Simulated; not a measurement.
## The energy per atom of Y3Ge5 (Fdd2)

Aim: the relaxed structure and energy per atom of Y3Ge5 (Fdd2), a reference for formation energies.

Program: an electronic-structure code. Level of theory: plane-wave PAW DFT, PBEsol; relaxation of a reference phase for chemical potentials; PAW set soft_1. Results are calculated unless marked as measured.

## Step 1: Starting point

Symmetry: Fdd2, No. 43, orthorhombic system. Conventional cell: a = 5.769 Å, b = 17.369 Å, c = 13.740 Å, α = 90.00°, β = 90.00°, γ = 90.00°. Y has 8 Ge at 2.99 to 3.07 Å nearest. Y has 9 Ge at 2.95 to 3.22 Å nearest. Ge has 2 Ge at 2.54 to 2.64 Å and 4 Y at 2.95 to 3.00 Å nearest. Nearest to Ge lie 3 Ge at 2.54 to 2.64 Å and 6 Y at 3.01 to 3.15 Å. Nearest to Ge lie 2 Ge at 2.56 Å and 6 Y at 2.99 to 3.22 Å. Farther neighbours are not listed.

As a file:

```xyz
16
Lattice="0.0000 8.6846 6.8699 2.8844 0.0000 6.8699 2.8844 8.6846 0.0000" Properties=species:S:1:pos:R:3 pbc="T T T"
Y     4.3266   13.0269   10.3602
Y     2.8844    8.6846    6.9252
Y     2.9648   14.4665    6.8236
Y     2.8040    2.9027    6.8236
Y     1.3618    1.4396    3.3886
Y     1.5226    7.2450    3.3886
Ge    4.6738   16.2474   11.6610
Ge    3.9795    9.8063   11.6610
Ge    2.5373   11.9051    8.2260
Ge    3.2316    5.4641    8.2260
Ge    4.3328   15.8519    9.1758
Ge    4.3205   10.2018    9.1758
Ge    2.8844    8.6846    0.8460
Ge    1.4422    4.3423    4.2809
Ge    2.8906    5.8595    5.7408
Ge    2.8783   11.5096    5.7408
```

## Step 2: Reference phase

Cell and atoms are relaxed together, until forces and stress fall under their thresholds.

pbesol/input.yaml reads:

```yaml
crystal:
  lattice:
    - [0.0, 8.6845776, 6.8699144]
    - [2.8844222, 0.0, 6.8699144]
    - [2.8844222, 8.6845776, 0.0]
  atoms:
    - { symbol: "Y", position: [0.754025, 0.754025, 0.745975] }
    - { symbol: "Y", position: [0.504025, 0.504025, 0.495975] }
    - { symbol: "Y", position: [0.8155683, 0.17768493, 0.85019545] }
    - { symbol: "Y", position: [0.17768493, 0.8155683, 0.15655132] }
    - { symbol: "Y", position: [0.09344868, 0.39980455, 0.07231507] }
    - { symbol: "Y", position: [0.39980455, 0.09344868, 0.4344317] }
    - { symbol: Ge, position: [0.97394138, 0.72345716, 0.89689128] }
    - { symbol: Ge, position: [0.72345716, 0.97394138, 0.40571018] }
    - { symbol: Ge, position: [0.84428982, 0.35310872, 0.52654284] }
    - { symbol: Ge, position: [0.35310872, 0.84428982, 0.27605862] }
    - { symbol: Ge, position: [0.82940595, 0.50623874, 0.99589077] }
    - { symbol: Ge, position: [0.50623874, 0.82940595, 0.66846454] }
    - { symbol: Ge, position: [0.06157154, 0.06157154, 0.93842846] }
    - { symbol: Ge, position: [0.31157154, 0.31157154, 0.18842846] }
    - { symbol: Ge, position: [0.25410923, 0.58153546, 0.42059405] }
    - { symbol: Ge, position: [0.58153546, 0.25410923, 0.74376126] }
basis:
  ecutwfc: 420
  xc_grid: 2
hamiltonian:
  xc: pbesol
  pseudopotentials: { kind: paw, paw: { folder: soft_1 }, xc_functional: pbe }
kpoints:
  mp_grid: { grid: [8, 8, 8] }
scf:
  occupations: { method: fermi_dirac, width: 0.05 }
  max_iter: 150
output:
  forces: true
  stress: true
relax:
  f_tol: 0.01
  max_steps: 60
  cell: {}
checkpoint:
  write: "../pbesol.run"
  compress: false
  write_wavefunctions: false
  write_every: 100000
```

Command:

```sh
$ dft run input.yaml --threads 4 --pin off --max-ram 6594MiB --backend cpu --events-out ev --progress --plain --runs-dir out
```

Numbers of over 12 decimals in the logs are rounded to 6 here.

Log:

```text
[... repeated set-up lines and file paths are left out, and long positions are rounded to six places ...]
Engine: dft, aarch64-unknown-linux-gnu
Pseudopotentials: kind: paw
Pseudopotential: Y, paw, valence charge 11, recommended cutoff 420 eV (normal), soft_1/Y.paw
Pseudopotential: Ge, paw, valence charge 14, recommended cutoff 420 eV (normal), soft_1/Ge.paw
Functional definition: PBEsol
  exchange = pbesol_x
  correlation = pbesol_c
Crystal: 16 atoms, lattice volume = 344.183 Å³
Basis set: ecut = 420 eV, 6763 PW (Γ), exchange–correlation on 150×100×128 points (8 copies of the dense FFT grid, shifted against one another)
Bands: 124, of which v1, the nominal top of the filled ones, is band 103 counted from 1 (102 counted from 0)
Symmetry: 4 space group operations
Space group: Fdd2 (ITA 43), of the structure as read, at distance tolerance 7.0e-5 Å
k-points: 95 of 512 (time reversal used)
Non-local potential: Y, projectors of the file, l = 0: 3, l = 1: 2, l = 2: 2, l = 3: 1
Non-local potential: Ge, projectors of the file, l = 0: 2, l = 1: 2, l = 2: 3, l = 3: 1
PAW form: soft (Blöchl's): semilocal exchange-correlation on the pseudo side does not see the compensation charge
PAW frozen core: Y, regenerated for the run's functional, and the local potential with it (the file was generated under x = pbe(κ = 0.804, μ = 0.219515), c = pbe(β = 0.066725))
PAW frozen core: Ge, regenerated for the run's functional, and the local potential with it (the file was generated under x = pbe(κ = 0.804, μ = 0.219515), c = pbe(β = 0.066725))
PAW one-centre angular grid: Y, 590 points (default); XC on 64 Gauss nodes
PAW one-centre angular grid: Ge, 590 points (default); XC on 64 Gauss nodes
Initial density: superposition of atomic densities (chi_scale 0.1, normalization cell, long waves kept (reshape's long-wave potential 0.00 eV rms))
Initial wavefunctions: pseudopotential atomic-orbital guess
Functional: x = pbesol(κ = 0.804, μ = 0.123457), c = pbesol(β = 0.046)
SCF iter   1: F=—  HF=-65320.775758 eV  |F-HF|=—  |Δ(HF+E_count)|=         —  Δρ=3.68e-2  dr2=7.74e0  ethr=3.10e-3  ⟨swp⟩=5.9  Hψ=49027  notcnv=0  defer=57
preconditioner: auto → Kerker (q_TF=auto, 2.505 Å⁻¹)  [metal: Δε(μ)=0.014 eV  Ē_g=19.058 eV  σ=0.050 eV  W_gap=0.07  n_scr=88 (ndim 8)  ℏωp=27.9 eV  f_vac=0.000  D(μ)=6.09/eV (n_scr^D=38)]
SCF iter   2: F=—  HF=-65318.941776 eV  |F-HF|=—  |Δ(HF+E_count)|=    1.83e0  Δρ=1.94e-2  dr2=1.89e0  ethr=3.10e-3  ⟨swp⟩=2.9  Hψ=24220  notcnv=0  defer=1021
SCF iter   3: F=—  HF=-65318.460618 eV  |F-HF|=—  |Δ(HF+E_count)|=   4.81e-1  Δρ=7.62e-3  dr2=2.62e-1  ethr=9.19e-4  ⟨swp⟩=4.0  Hψ=21753  notcnv=0  defer=1021
SCF iter   4: F=—  HF=-65318.381463 eV  |F-HF|=—  |Δ(HF+E_count)|=   7.92e-2  Δρ=1.88e-3  dr2=1.55e-2  ethr=1.27e-4  ⟨swp⟩=3.0  Hψ=21710  notcnv=0  defer=1026
SCF iter   5: F=—  HF=-65318.381724 eV  |F-HF|=—  |Δ(HF+E_count)|=   2.61e-4  Δρ=4.97e-4  dr2=1.06e-3  ethr=7.52e-6  ⟨swp⟩=3.0  Hψ=22477  notcnv=0  defer=1022
SCF iter   6: F=—  HF=-65318.381463 eV  |F-HF|=—  |Δ(HF+E_count)|=   2.62e-4  Δρ=1.20e-4  dr2=7.58e-5  ethr=5.17e-7  ⟨swp⟩=2.0  Hψ=19324  notcnv=0  defer=1022
SCF iter   7: F=—  HF=-65318.381558 eV  |F-HF|=—  |Δ(HF+E_count)|=   9.49e-5  Δρ=6.44e-5  dr2=1.95e-5  ethr=3.68e-8  ⟨swp⟩=2.0  Hψ=20938  notcnv=0  defer=1022
SCF iter   8: F=—  HF=-65318.381541 eV  |F-HF|=—  |Δ(HF+E_count)|=   1.67e-5  Δρ=2.47e-5  dr2=3.39e-6  ethr=9.45e-9  ⟨swp⟩=2.0  Hψ=20000  notcnv=0  defer=1022
SCF iter   9: F=—  HF=-65318.381540 eV  |F-HF|=—  |Δ(HF+E_count)|=   8.75e-7  Δρ=6.69e-6  dr2=2.90e-7  ethr=1.64e-9  ⟨swp⟩=2.0  Hψ=20003  notcnv=0  defer=1022
SCF iter  10: F=-65318.381540 eV  HF=-65318.381540 eV  |F-HF|=4.24e-9  |Δ(HF+E_count)|=   5.55e-8  Δρ=1.10e-6  dr2=7.25e-9  ethr=4.85e-11  ⟨swp⟩=4.0  Hψ=34403  notcnv=0
SCF 1 converged in 10 iterations: F = -65318.381540 eV  dr2 = 7.25e-9
  greatest PAW one-centre occupation: 0.998 electrons in one spin orbital (limit 2), on the Ge atom at site 8 (counted from 0), in its partial waves of l = 2
relax step   1: F+E_penalty+E_count = -65318.38153992 eV  Δ(F+E_penalty+E_count) = +0.000e0 eV  max|allowed force component| = 1.807e-1 eV/Å  Δτ_max = 0.0000 Å  P = -2.444 GPa  Ω = 344.183 Å³  (10 SCF iters, dr2 threshold 1.00e-7 eV, accepted)
[... the SCF cycles and remarks between the steps are left out from here to the last step ...]
relax step   2: F+E_penalty+E_count = -65318.30816928 eV  Δ(F+E_penalty+E_count) = +7.337e-2 eV  max|allowed force component| = 1.614e-1 eV/Å  Δτ_max = 0.1003 Å  P = +3.799 GPa  Ω = 318.627 Å³  energy of the carried Pulay correction = +3.270e-3 eV  (7 SCF iters, dr2 threshold 1.60e-6 eV, rejected (line search))
relax step   3: F+E_penalty+E_count = -65318.49703356 eV  Δ(F+E_penalty+E_count) = -1.155e-1 eV  max|allowed force component| = 7.417e-2 eV/Å  Δτ_max = 0.0501 Å  P = -0.175 GPa  Ω = 333.451 Å³  energy of the carried Pulay correction = +1.343e-3 eV  (11 SCF iters, accepted)
relax step   4: F+E_penalty+E_count = -65318.50153437 eV  Δ(F+E_penalty+E_count) = -4.501e-3 eV  max|allowed force component| = 3.279e-2 eV/Å  Δτ_max = 0.0599 Å  P = -0.091 GPa  Ω = 332.707 Å³  energy of the carried Pulay correction = +1.438e-3 eV  (7 SCF iters, dr2 threshold 3.44e-7 eV, accepted)
relax step   5: F+E_penalty+E_count = -65318.50295467 eV  Δ(F+E_penalty+E_count) = -1.420e-3 eV  max|allowed force component| = 1.972e-2 eV/Å  Δτ_max = 0.0116 Å  P = +0.037 GPa  Ω = 332.334 Å³  energy of the carried Pulay correction = +1.486e-3 eV  (6 SCF iters, dr2 threshold 2.12e-7 eV, accepted)
relax step   6: F+E_penalty+E_count = -65318.50323997 eV  Δ(F+E_penalty+E_count) = -2.853e-4 eV  max|allowed force component| = 5.619e-3 eV/Å  Δτ_max = 0.0060 Å  P = -0.003 GPa  Ω = 332.463 Å³  energy of the carried Pulay correction = +1.469e-3 eV  (6 SCF iters, dr2 threshold 2.43e-8 eV, accepted)
Initial wavefunctions: pseudopotential atomic-orbital guess (no wavefunctions were taken with the density)
iter 1 solved again at ethr=1.45e-8 eV; its pass at ethr=3.10e-3 eV (dr2=2.99e-5 eV) is discarded
SCF iter   1: F=—  HF=-65318.501713 eV  |F-HF|=—  |Δ(HF+E_count)|=         —  Δρ=1.66e-5  dr2=2.05e-7  ethr=1.45e-8  ⟨swp⟩=3.2  Hψ=84463  notcnv=0
SCF iter   2: F=—  HF=-65318.501819 eV  |F-HF|=—  |Δ(HF+E_count)|=   1.06e-4  Δρ=1.28e-5  dr2=2.43e-7  ethr=9.97e-11  ⟨swp⟩=2.0  Hψ=21051  notcnv=0
SCF iter   3: F=—  HF=-65318.501819 eV  |F-HF|=—  |Δ(HF+E_count)|=   3.72e-8  Δρ=5.39e-6  dr2=4.62e-8  ethr=9.97e-11  ⟨swp⟩=3.0  Hψ=21628  notcnv=0
SCF iter   4: F=—  HF=-65318.501819 eV  |F-HF|=—  |Δ(HF+E_count)|=   1.99e-8  Δρ=6.92e-7  dr2=1.53e-9  ethr=2.24e-11  ⟨swp⟩=3.0  Hψ=22954  notcnv=0
SCF iter   5: F=-65318.501819 eV  HF=-65318.501819 eV  |F-HF|=8.73e-11  |Δ(HF+E_count)|=   1.31e-9  Δρ=1.41e-7  dr2=1.21e-10  ethr=1.00e-12  ⟨swp⟩=3.0  Hψ=43235  notcnv=0
SCF 7 converged in 5 iterations: F = -65318.501819 eV  dr2 = 1.21e-10
relax step   7: F+E_penalty+E_count = -65318.50181876 eV  Δ(F+E_penalty+E_count) = +1.421e-3 eV  max|allowed force component| = 5.657e-3 eV/Å  Δτ_max = 0.0000 Å  P = -0.004 GPa  Ω = 332.463 Å³  stress off target by 5.73e-3 GPa  SCF on the basis re-selected at this cell (its energy is not comparable with the rows above)  (5 SCF iters)
basis re-selected at this cell: Δ(F+E_penalty+E_count) = +1.421e-3 eV, ΔP = -0.001 GPa vs the last step (what re-selecting the basis moved, of the pressure what is left beyond the Pulay correction that the steps carried, after the strain that the cell walked [...]
SCF converged after 5 iterations
Free energy (F): -65318.501819 eV
Harris-Foulkes:  -65318.501819 eV  (|F-HF|=8.73e-11)
Internal energy: -65318.453094 eV  (E = F + TS)
E sigma→0 (E₀):  -65318.477456 eV
Entropy (-TS):   -0.048725 eV (-3.045 meV/atom)
Fermi energy:    11.871378 eV
--- Per-component energies (eV) ---
  E_band       = -1558.014764
  E_kinetic    = 2844.228140
  E_local      = -23657.646532  (includes V_loc(G=0)·N_el)
  E_nonlocal   = 2351.365929
  E_hartree    = 10969.603753
  E_xc         = -1791.100276
  E_vxc        = -1902.895712  (∫ρ·V_xc dr)
  E_paw        = -36294.717135  (= ΣΔE_a)
  E_vpaw       = -3132.274909  (= ΣTr[D̂ρ^β])
  E_aug_tail   = 0.000278  (compensation charges beyond the density's cutoff)
  E_ewald      = -19750.259269
  E_core_change = 10.072018  (= ΣΔE_core)
  E_smearing   = -0.048725  (= −TS)
  E_closure    = -0.000000  (closes the sum)
  Σ components = -65318.501819   (vs F -65318.501819, Δ=0.00e0)
--- Forces (eV/Å), atoms counted from 1 ---
  atom   1  Y      0.00000000    -0.00000000    -0.00565679
  atom   2  Y      0.00000000     0.00000000    -0.00565679
  atom   3  Y      0.00083269    -0.00175760     0.00056500
  atom   4  Y     -0.00083269     0.00175760     0.00056500
  atom   5  Y     -0.00083269    -0.00175760     0.00056500
  atom   6  Y      0.00083269     0.00175760     0.00056500
  atom   7  Ge     0.00215628    -0.00113636     0.00031628
  atom   8  Ge    -0.00215628     0.00113636     0.00031628
  atom   9  Ge    -0.00215628    -0.00113636     0.00031628
  atom  10  Ge     0.00215628     0.00113636     0.00031628
  atom  11  Ge    -0.00035125     0.00131153     0.00089019
  atom  12  Ge     0.00035125    -0.00131153     0.00089019
  atom  13  Ge    -0.00000000     0.00000000     0.00211433
  atom  14  Ge     0.00000000    -0.00000000     0.00211433
  atom  15  Ge    -0.00035125    -0.00131153     0.00089019
  atom  16  Ge     0.00035125     0.00131153     0.00089019
  max |Σ_I F_I| component: 9.52e-7 eV/Å
--- Stress (GPa, compression-positive) ---
       -0.002387       0.000000      -0.000000
        0.000000      -0.005734      -0.000000
       -0.000000      -0.000000      -0.002407
  P = ⅓ Tr σ = -0.0035 GPa (-0.035 kbar)
--- Relaxed structure (6 steps of the walk, 5 accepted, 1 SCFs on fresh bases) ---
  F+E_penalty+E_count = -65318.50181876 eV   max|allowed force component| = 5.657e-3 eV/Å   (the final SCF, on the basis selected at the relaxed cell)
  cell:  # Å, volume = 332.4628 Å³
    - [1.2160803936671087e-17, 8.566110, 6.806609]
    - [2.851009, 4.038986633590732e-18, 6.806609]
    - [2.851009, 8.566110, 0]
  atoms:
    - { symbol: Y, position: [0.755030, 0.755030, 0.744970] }
    - { symbol: Y, position: [0.505030, 0.505030, 0.494970] }
    - { symbol: Y, position: [0.815174, 0.180099, 0.848003] }
    - { symbol: Y, position: [0.180099, 0.815174, 0.156724] }
    - { symbol: Y, position: [0.093276, 0.401997, 0.069901] }
    - { symbol: Y, position: [0.401997, 0.093276, 0.434826] }
    - { symbol: Ge, position: [0.976331, 0.725760, 0.893105] }
    - { symbol: Ge, position: [0.725760, 0.976331, 0.404804] }
    - { symbol: Ge, position: [0.845196, 0.356895, 0.524240] }
    - { symbol: Ge, position: [0.356895, 0.845196, 0.273669] }
    - { symbol: Ge, position: [0.832352, 0.503096, 0.994080] }
    - { symbol: Ge, position: [0.503096, 0.832352, 0.670472] }
    - { symbol: Ge, position: [0.054052, 0.054052, 0.945948] }
    - { symbol: Ge, position: [0.304052, 0.304052, 0.195948] }
    - { symbol: Ge, position: [0.255920, 0.579528, 0.417648] }
    - { symbol: Ge, position: [0.579528, 0.255920, 0.746904] }
```

Wall time 16 min (4 threads of Arm Neoverse V1, shared host); peak memory 3 GiB; 65 min of CPU time.

Step by step:

```
step  energy less that of the first step (eV)  largest force component (eV/Å)  pressure (GPa)  volume (Å³)
   1                                   0.0000                          0.1807           -2.44       344.18
   2                                   0.0734                          0.1614            3.80       318.63
   3                                  -0.1155                          0.0742           -0.17       333.45
   4                                  -0.1200                          0.0328           -0.09       332.71
   5                                  -0.1214                          0.0197            0.04       332.33
   6                                  -0.1217                          0.0056            0.00       332.46
  7*                                  -0.1203                          0.0057            0.00       332.46
```

Relaxation steps marked * repeat the geometry before them on a plane-wave basis chosen anew for their cell, so energy and pressure can jump there. Relaxation step 2 was tried and not accepted.

The run keeps the 4 symmetry operations that it works with, so distortions that break them were not tested.

```
conventional cell, symmetrised  before   after  change
                         a (Å)   5.769   5.702  -1.2 %
                         b (Å)  17.369  17.132  -1.4 %
                         c (Å)  13.740  13.613  -0.9 %
              volume (Å³/atom)   21.51   20.78  -3.4 %
```

The atoms that moved most (Å, as changes of fractional coordinates times the final cell):

```
atom      dx      dy      dz  length
Ge13   0.000   0.000  -0.102   0.102
Ge14   0.000   0.000  -0.102   0.102
 Ge8   0.004   0.012   0.032   0.034
 Ge7  -0.004  -0.012   0.032   0.034
Ge10  -0.004   0.012   0.032   0.034
 Ge9   0.004  -0.012   0.032   0.034
  Y3   0.001  -0.022   0.014   0.026
  Y4  -0.001   0.022   0.014   0.026
```

Final coordinates:

```xyz
16
Lattice="0.0000 8.5661 6.8066 2.8510 0.0000 6.8066 2.8510 8.5661 0.0000" Properties=species:S:1:pos:R:3 pbc="T T T"
Y     4.2765   12.8492   10.2784
Y     2.8510    8.5661    6.8751
Y     2.9311   14.2470    6.7744
Y     2.7709    2.8853    6.7744
Y     1.3454    1.3978    3.3711
Y     1.5056    7.1683    3.3711
Ge    4.6154   16.0138   11.5855
Ge    3.9376    9.6845   11.5855
Ge    2.5121   11.7307    8.1822
Ge    3.1899    5.4015    8.1822
Ge    4.2685   15.6454    9.0899
Ge    4.2846   10.0529    9.0899
Ge    2.8510    8.5661    0.7358
Ge    1.4255    4.2831    4.1391
Ge    2.8430    5.7699    5.6866
Ge    2.8591   11.3624    5.6866
```

This step gave:

- energy per atom on the program's zero: -4082.4048 eV

The relaxation ends with a largest force component of 0.0057 eV/Å and a pressure of 0.00 GPa.

## Step 3: What came out

| Quantity | Value |
| --- | --- |
| formation energy from Y (hcp) and Ge (diamond) | -0.806 eV/atom |
| volume per atom, start and end | 21.51 and 20.78 Å³ |
| cell vectors at the end, lengths | 10.941, 7.380, 9.028 Å |

In words: The cell shrank by 3.4 % in volume. From the first step to the last the energy fell by 0.120 eV, across changes of basis, and the largest move was 0.10 Å (Ge13 and 1 other atom alike). The energy per atom is on the program's own zero and has a meaning only in differences between runs alike.

[Logs are printed without paths, hosts, clocks, repeated set-up lines and the standing remarks that a program may print on its own settings, such as how far it seeks lower states.]

[Elemental Th, Pa, Ac and Ra were run at their measured lattice, without relaxation.]

[Hosts, paths, dates, database ids (printed as entryN), source tags and the programs' standing remarks are cut or masked in the printed files.]
